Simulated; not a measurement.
# Charge state 0 of P_B in BP (F-43m), part 2 of 2

Wanted: the geometry of P_B at charge 0 in BP (F-43m), and the states that it brings. We take a cell of 54 host atoms with 1 B taken out and 1 P put in.

Plane-wave PAW DFT, r2SCAN; relaxation and single points of a defect supercell.

So far: The structure; Relaxation, r2SCAN.

**3. Single point**

Level of this step: plane-wave PAW DFT, r2SCAN; single point of a neutral defect supercell on the structure relaxed with r2SCAN; PAW set soft_1.

This run also reports how far each state near the gap is spread, and the spin density at the nuclei.

The input, q0_M2.point/input.yaml:

```yaml
crystal:
  checkpoint: "../q0_M2.relax.run"
  host: checkpoint
basis:
  ecutwfc: 500
  xc_grid: 2
hamiltonian:
  xc: r2scan
  pseudopotentials: { kind: paw, paw: { folder: soft_1 } }
kpoints:
  mp_grid: { grid: [2, 2, 2], shift: [0.5, 0.5, 0.5] }
magnetization:
  spin_polarized: true
  initial_magnetization: 2
  spin_locking: { lock_magnetization: hard }
scf:
  occupations: { method: fixed }
  max_iter: 100
output:
  forces: true
  eigenvalues: true
  charged_corrections:
    epsilon: 9.31
    static_epsilon: 9.42
    defect_position: [0.666667, 0.333333, 0.666667]
  eigenstates: { localisation: true }
  populations: true
  efg: {}
  band_densities: [{ bands: [v1, v1] }, { bands: [c1, c1] }]
  write_density: true
  write_potential: true
  volumetric_format: npy
  elf: true
checkpoint:
  read: "../q0_M2.relax.run"
  write: "../q0_M2.point.run"
  compress: false
  write_wavefunctions: false
  write_every: 100000
```

Started as:

```bash
> dft run input.yaml --threads 4 --pin off --max-ram 7536MiB --backend cpu --events-out ev --progress --plain --runs-dir out
```

Numbers of over 12 decimals in the logs are rounded to 6 here.

Log:

```text
[...]
crystal.checkpoint: the structure is that of <dir>, a `relax` run, at its step 10: its result, under r2scan at a charge of 0 e; 54 atoms read, 0 with a starting moment; crystal.structure_sha256 for this input is
[...]
Crystal: 54 atoms, lattice volume = 630.129 Å³
Basis set: ecut = 500 eV, 16049 PW (Γ), exchange–correlation on 144×144×144 points (8 copies of the dense FFT grid, shifted against one another)
Bands: 164, of which v1, the nominal top of the filled ones, is band 109 counted from 1 (108 counted from 0)
Symmetry: 1 space group operations
[...]
k-points: 4 of 8 (time reversal used)
[...]
Stability of the state it starts from, as read at its close in the collinear treatment: not read, because the mixer in use, unlike msr1, does not test its closes by its own steps (another_mixer); its run was given moments
Starting moments: Σ|m| = 2 μB on 54 of 54 sites; this step starts from the density that it was given
[...]
SCF iter   1: F=—  HF=-25348.808660 eV  |F-HF|=—  |Δ(HF+E_count)|=         —  Δρ=1.83e-7 (↑1.77e-7 ↓1.83e-7)  dr2=8.23e-10  dr2_τ=2.77e-12  dr2_m=6.33e-12  M=2.000 μB ∫|m|=2.051 μB  β_m=1.20  ethr=1.23e-12  ⟨swp⟩=3.5  Hψ=3082  notcnv=0
[...]
SCF iter   2: F=-25348.808660 eV  HF=-25348.808660 eV  |F-HF|=1.53e-10  |Δ(HF+E_count)|=  1.38e-10  Δρ=1.41e-7 (↑1.41e-7 ↓1.36e-7)  dr2=4.91e-10  dr2_τ=1.67e-12  dr2_m=1.61e-12  M=2.000 μB ∫|m|=2.051 μB  ethr=1.00e-12  ⟨swp⟩=7.2  Hψ=5440  notcnv=0
SCF 1 converged in 2 iterations: F = -25348.808660 eV  dr2 = 4.91e-10
[...]
this state was not tested for a lower state beside it, because the mixer in use, unlike msr1, does not test its closes by its own steps (another_mixer; see scf.mixing.algorithm and scf.lower_state_search)
SCF converged after 2 iterations
Magnetization: 2.0000 μB (110.0000 up, 108.0000 down)
Absolute magnetization: 2.0536 μB (∫|ρ↑−ρ↓|, with the PAW one-centre terms)
[...]
Per-site moments (μB) at R_I (Å): [(0.00490646, 0.808153), (0.00961326, 0.804005), (0.00558717, 0.808902), [... 51 left out ...]
Free energy (F): -25348.808660 eV
[...]
Internal energy: -25348.808660 eV  (E = F + TS)
E sigma→0 (E₀):  -25348.808660 eV
Fermi energy:    11.037010 (↑ 11.248076, ↓ 9.099487) eV
[...]
--- Forces (eV/Å), atoms counted from 1 ---
  atom   1  B     -0.00002813     0.00032313    -0.00012999
  atom   2  P      0.00021321    -0.00054568    -0.00035985
  [... 8 atoms left out ...]
  atom  11  B      0.00029328    -0.00024524     0.00003369
  [... 10 atoms left out ...]
  atom  22  P     -0.00000790    -0.00114243    -0.00082100
  [... 1 atom left out ...]
  atom  24  P      0.00023703    -0.00133914     0.00120349
  atom  25  B     -0.00008558     0.00026901     0.00006749
  [... 2 atoms left out ...]
  atom  28  P      0.00090159    -0.00016995     0.00000313
  atom  29  B     -0.00009153    -0.00026610     0.00062302
  [... 5 atoms left out ...]
  atom  35  B     -0.00037059     0.00012855     0.00021882
  [... 4 atoms left out ...]
  atom  40  P     -0.00005409    -0.00037764     0.00029786
  atom  41  B     -0.00011878     0.00014557    -0.00016096
  [... 5 atoms left out ...]
  atom  47  P      0.00002146     0.00142642    -0.00064680
  [... 7 atoms left out ...]
  max |Σ_I F_I| component: 3.59e-3 eV/Å
--- PAW observables at the nuclei: V_zz in 10²¹ V/m², potentials from the cell's mean, atoms counted from 1 ---
  [... 20 lines on atoms farther from the defect left out ...]
  atom  11  B  V_zz =    +0.231270   η = 0.3984   by run symmetry: allowed
            electrostatic potential = -326.070322 V   contact ρ = 485.151448 e/Å³   contact ρ_s (e/Å³): all electrons +0.165932, valence +0.155879
  [... 20 lines on atoms farther from the defect left out ...]
  atom  22  P  V_zz =    +5.740174   η = 0.0025   by run symmetry: allowed
[...]
atom  24  P  V_zz =    +6.909847   η = 0.0219   by run symmetry: allowed
[...]
atom  25  B  V_zz =    +0.211938   η = 0.2507   by run symmetry: allowed
[...]
atom  28  P  V_zz =    +6.910431   η = 0.0219   by run symmetry: allowed
[...]
atom  29  B  V_zz =    +0.147890   η = 0.0556   by run symmetry: allowed
[...]
atom  35  B  V_zz =    +0.212201   η = 0.2511   by run symmetry: allowed
[...]
atom  40  P  V_zz =    +6.816611   η = 0.0233   by run symmetry: allowed
[...]
atom  41  B  V_zz =    +0.150911   η = 0.0669   by run symmetry: allowed
[...]
atom  47  P  V_zz =    -1.496603   η = 0.4734   by run symmetry: allowed
[...]
--- Band table (eV; the first three rows and the last of 8) ---
[...]
[... further k-points left out ...]
--- Löwdin populations: 54 sites ---
  site symbol       q [e]    m [muB]
     0      B      3.6448     0.0150
     1      P      4.2898     0.0265
  [... 8 atoms left out ...]
    10      B      3.6581     0.0268
  [... 10 atoms left out ...]
    21      P      4.3994     0.2160
  [... 1 atom left out ...]
    23      P      4.3338     0.0848
    24      B      3.6599     0.0301
  [... 2 atoms left out ...]
    27      P      4.3334     0.0842
    28      B      3.6549     0.0108
  [... 5 atoms left out ...]
    34      B      3.6600     0.0303
  [... 4 atoms left out ...]
    39      P      4.3546     0.1100
    40      B      3.6552     0.0095
  [... 5 atoms left out ...]
    46      P      4.7839     0.3288
  [... 7 atoms left out ...]
  spilling = 0.009821 (of n_electrons = 218.000000)
--- Band densities, each state counted as filled ---
  window                                       electrons  max residual (eV)  cut levels
  bands: [v1, v1]                    1.000000 + 1.000000             5.9e-6           0
  bands: [c1, c1]                    1.000000 + 1.000000             6.2e-6           0
```

Elapsed: 97 s, on 4 threads of Arm Neoverse N1, shared host; peak memory 2.9 GiB; 6.4 min of CPU time.

States next to the filling edge at the first k-point, on the run's own zero (eigenstates.tsv). The participation number counts the atoms that a state is spread over, of 54; bands count from 0.

```tsv
spin	band	energy (eV)	occupation	participation	largest share on	share
down	102	7.819	1.00	46.6	P38	0.03
down	103	8.148	1.00	52.8	B33	0.02
down	104	8.153	1.00	53.0	B3	0.03
down	105	8.341	1.00	52.6	B21	0.03
down	106	9.093	1.00	52.3	B31	0.02
down	107	9.100	1.00	52.5	B39	0.02
down	108	10.826	0.00	32.9	P47	0.08
down	109	11.060	0.00	39.5	P47	0.08
down	110	11.076	0.00	41.5	P47	0.08
down	111	11.277	0.00	30.9	P47	0.11
down	112	11.421	0.00	44.7	P40	0.05
up	104	8.120	1.00	53.0	B3	0.03
up	105	8.297	1.00	52.1	B21	0.03
up	106	9.067	1.00	52.3	B31	0.02
up	107	9.068	1.00	52.4	B39	0.02
up	108	10.535	1.00	24.6	P47	0.10
up	109	10.861	1.00	28.1	P47	0.12
up	110	10.961	0.00	20.7	P47	0.14
up	111	10.962	0.00	33.9	P47	0.10
up	112	11.325	0.00	45.1	P40	0.05
up	113	11.342	0.00	43.9	P28	0.04
up	114	11.579	0.00	49.1	P14	0.04
```

Under r2SCAN at the first k-point of a 2×2×2 shifted mesh, the highest filled state is spin up, spread over 28 of 54 atoms, and the lowest empty one, 0.03 eV below it, is spin down, spread over 33 of 54 atoms.

Valence electrons by atom (Löwdin), nearest atoms first, with the excess over far atoms of the same element, which can also hold differences between inequivalent host sites (the log counts sites from 0):

```tsv
atom	distance from the centre (Å)	electrons	excess
P47	0.06	4.784	0.492
P24	2.16	4.334	0.041
P28	2.16	4.333	0.041
P40	2.16	4.355	0.062
P22	2.19	4.399	0.107
B25	3.23	3.660	0.018
B29	3.23	3.655	0.013
B35	3.23	3.660	0.018
```

The largest moments in the atoms' spheres: P47 0.14, P22 0.07, P40 0.04, P24 0.03, P28 0.03, B53 0.01 μB.

Contact couplings A = (2/3) μ0 ge μB gN μN ρs / (2S h), for each element's most abundant magnetic isotope:

```tsv
atom	isotope	distance from the centre (Å)	contact spin density (e/Å³)	A (MHz)
P47	31P	0.06	5.07	680.5
P22	31P	2.19	1.64	220.1
P40	31P	2.16	1.17	156.7
P24	31P	2.16	0.706	94.7
P28	31P	2.16	0.697	93.6
P32	31P	4.94	0.479	64.3
P16	31P	4.94	0.376	50.5
P2	31P	4.94	0.374	50.1
P12	31P	3.75	0.358	48.1
P54	31P	3.77	0.342	45.9
```

Spin density in the ac plane at fractional y = 0.333, through the centre, with atoms of B and P within 0.45 Å of it.

Ten even steps from '_' (-0.005 e/Å³) to '@' (0.084 e/Å³), each cell a mean:
```
______________________________________________________
__________....____________........____________________
__________......________..::::........________....____
____________....________..::::..__........______..____
________________________..::::::__..----::..__________
________________________..::--++--::****==::..________
....____________________....--####--**@@##--....______
__....______....______........--**--::****--::....____
__......__........______..::....::--------........____
__................________::--::__..==++--____..::..__
__________....____________..--==::__..----....::::..__
____________________________..----::..........::::..__
________________________....____..::..____..........__
____..____________________..______......______....____
__....____________..__________________________________
__....______________..________________________________
________________________________....__________..______
______........______________..........______......____
______....::....____________..........________......__
______..........____________........____________..____
__________....________________......__________________
________________......________........________________
________________........______..........______________
__________________......__________....________________
```
Columns run along a (9.6 Å), rows up along c (9.6 Å). Atoms in or near the plane, at fractional coordinates: B at (0.00, 0.00), B at (0.00, 0.33), B at (0.00, 0.67), B at (0.33, 0.00), B at (0.33, 0.33), B at (0.33, 0.67), B at (0.67, 0.00), B at (0.67, 0.33), P at (0.67, 0.67).

Electrostatic potential energy in the ac plane at fractional y = 0.333, through the centre, with atoms of B and P within 0.45 Å of it. With pseudopotentials it is smooth inside the atoms' cores, unlike the true potential.

Ten even steps from '0' (-33 eV) to '9' (12 eV), each cell a mean:
```
016877772016866773015877772
547863477557863477657863477
889873247899975358999873247
999986447999998678999986447
999999878999999878899999878
899999877899998744689999877
379999841379998600038999841
027999840038999710004899840
015877762016888851002788873
547863467557865676324776567
888873247888864478877885347
899986447999985468999997546
899999878999998778999999877
899999877899999877899999877
379999842379999842479999852
027999840028999840027999840
015877773016877772015877772
546863467547863467546863467
888873247889873147888873247
999986447999986447999986447
999999878999999878999999878
899999877899999877899999877
379999841379999841379999841
027999840028888840027999840
```
Columns run along a (9.6 Å; values clipped at the 3rd and 97th percentile), rows up along c (9.6 Å). Atoms in or near the plane, at fractional coordinates: B at (0.00, 0.00), B at (0.00, 0.33), B at (0.00, 0.67), B at (0.33, 0.00), B at (0.33, 0.33), B at (0.33, 0.67), B at (0.67, 0.00), B at (0.67, 0.33), P at (0.67, 0.67).

ELF in the ac plane at fractional y = 0.333, through the centre, with atoms of B and P within 0.45 Å of it. It is the smooth field of the valence electrons, not physical close to the nuclei.

Ten even steps from '_' (0.02) to '@' (0.89), each cell a mean:
```
__--%%@@%%##@@@@++..--%%@@%%##@@@@++..--%%@@%%##@@@@++
**++%%@@@@**##@@@@**==%%@@@@**##@@@@**++%%@@@@####@@@@
##++++%%%%**++##%%##++++####**++####**==++%%%%**++##%%
++--::--**########++--..::==**####**==::::--**########
**::____::**@@@@@@**::____::++%%@@%%**::____::**@@@@@@
##==..__..==##@@@@##==..__..++%%@@@@%%**::__..==##@@@@
==++==::::==++++====++--....==##++----****--..--++++==
__--##**++**##++____--**++--++%%**____--%%**====**++..
..--%%@@%%##@@@@++..--%%@@##**%%@@**..::%%@@##**%%@@++
**++%%@@@@**##@@@@**++%%@@@@####@@@@##**%%@@%%####@@@@
##++++##%%**++##%%##==**%%%%****######****######++##%%
**==::--++########++::::==**######**==--::--++**######
**--____::**@@@@@@**::__..--**@@@@%%++..____::++%%@@@@
##==..____--##@@@@##==..__..==##@@@@##--..____--##@@@@
++++--::..--++++====++--::..--++++======--::::--++++==
__--****++**##++..__--##**++++##++..__--##**++**##++..
__--%%@@%%##@@@@++..--%%@@%%##@@@@++..--%%@@%%##@@@@++
**==%%@@@@**##@@@@**==%%@@@@####@@@@**==%%@@@@####@@@@
##++**%%%%**++##%%##++++%%%%**++##%%##++**%%%%**++##%%
++--::--**########++--::--++####%%##++--::--**########
**::____::**@@@@%%**::____::**@@@@@@**::____::**@@@@@@
##--..__..==##@@@@##--..__..--##@@@@##==..__..==##@@@@
==++--::..--++++====++==::::==++++====++--::..--++++==
__--##**++**##++____--####****##++____--##**++**##++__
```
Columns run along a (9.6 Å), rows up along c (9.6 Å). Atoms in or near the plane, at fractional coordinates: B at (0.00, 0.00), B at (0.00, 0.33), B at (0.00, 0.67), B at (0.33, 0.00), B at (0.33, 0.33), B at (0.33, 0.67), B at (0.67, 0.00), B at (0.67, 0.33), P at (0.67, 0.67).

From the caveats of place-levels on the r2SCAN run of this state at a 2×2×2 shifted mesh, each cut to its opening words:

- charge 0 (2 μB): its moments are held at its close (magnetization.spin_locking), by a field of 0.173 eV a Bohr magneton, and its energy and levels are of the state that this [...]
- charge 0 (2 μB): filled levels lie above empty ones at the fixed electron count
- charge 0 (2 μB): flagged: stability check not made

**4. Summary of results**

```yaml
charge: 0
total_moment: 2.00 μB, locked in the input
energy_over_the_lowest_state_of_this_charge_uncorrected: 0.47 eV
energy_gained_in_the_first_finished_relaxation_of_this_state_as_set_up: 3.33 eV, from the randomly displaced start
largest_displacement_from_the_ideal_sites: 0.23 Å
neighbours_of_p47: P 2.13, P 2.13, P 2.16, P 2.25, B 3.18, B 3.18, B 3.20, B 3.21, B 3.21, B 3.24, B 3.24 Å
move_of_p47_off_its_site: 0.06 Å
highest_filled_state_at_the_first_k_point: spin up, spread over 28 of 54 atoms
lowest_empty_state_at_the_first_k_point: 0.03 eV below it, spin down, spread over 33 of 54 atoms
```

**Reading.** At charge 0 the cell relaxes by 3.33 eV from its start (a figure that depends in part on that start) in its first finished relaxation; after the last one (r2SCAN) atoms stand up to 0.23 Å from the ideal sites; at the first k-point the highest filled state is spread over 28 of 54 atoms and the lowest empty one lies 0.03 eV below it. place-levels (r2SCAN) holds charge 0 at 0 μB (lowest) and 2 μB (0.47 eV over the lowest), and puts (+1/0) at 1.10 eV and (0/−1) at 1.49 eV (with band filling) (no change of the lowest state) above the valence top, with a gap of 1.41 eV. Another run of this charge, with another spin or start, lies 0.47 eV lower under r2SCAN at a 2×2×2 shifted mesh, so this is not the ground state. The energy fell by 3.327 eV from the randomly displaced start; against the sites as typed, P22 ends farthest off, by 0.23 Å, once the mean shift is taken out. Under r2SCAN the spin or a carrier reads as spread out; as far as it is, those hyperfine couplings shrink as the cell grows and aren't those of a centre alone. Limits: r2SCAN makes the gap too small and tends to spread out bound carriers.

[Logs are printed without paths, hosts, clocks, repeated set-up lines and the standing remarks that a program may print on its own settings, such as how far it seeks lower states.]

[Hosts, paths, dates, database ids (printed as entryN), source tags and the programs' standing remarks are cut or masked in the printed files.]

[A defect's name tells the site on which it was built; relaxed atoms can leave that site.]

[For some hosts the program warned that the k-mesh of the response run may be too coarse for force constants and the static dielectric constant; such warnings are not shown here.]
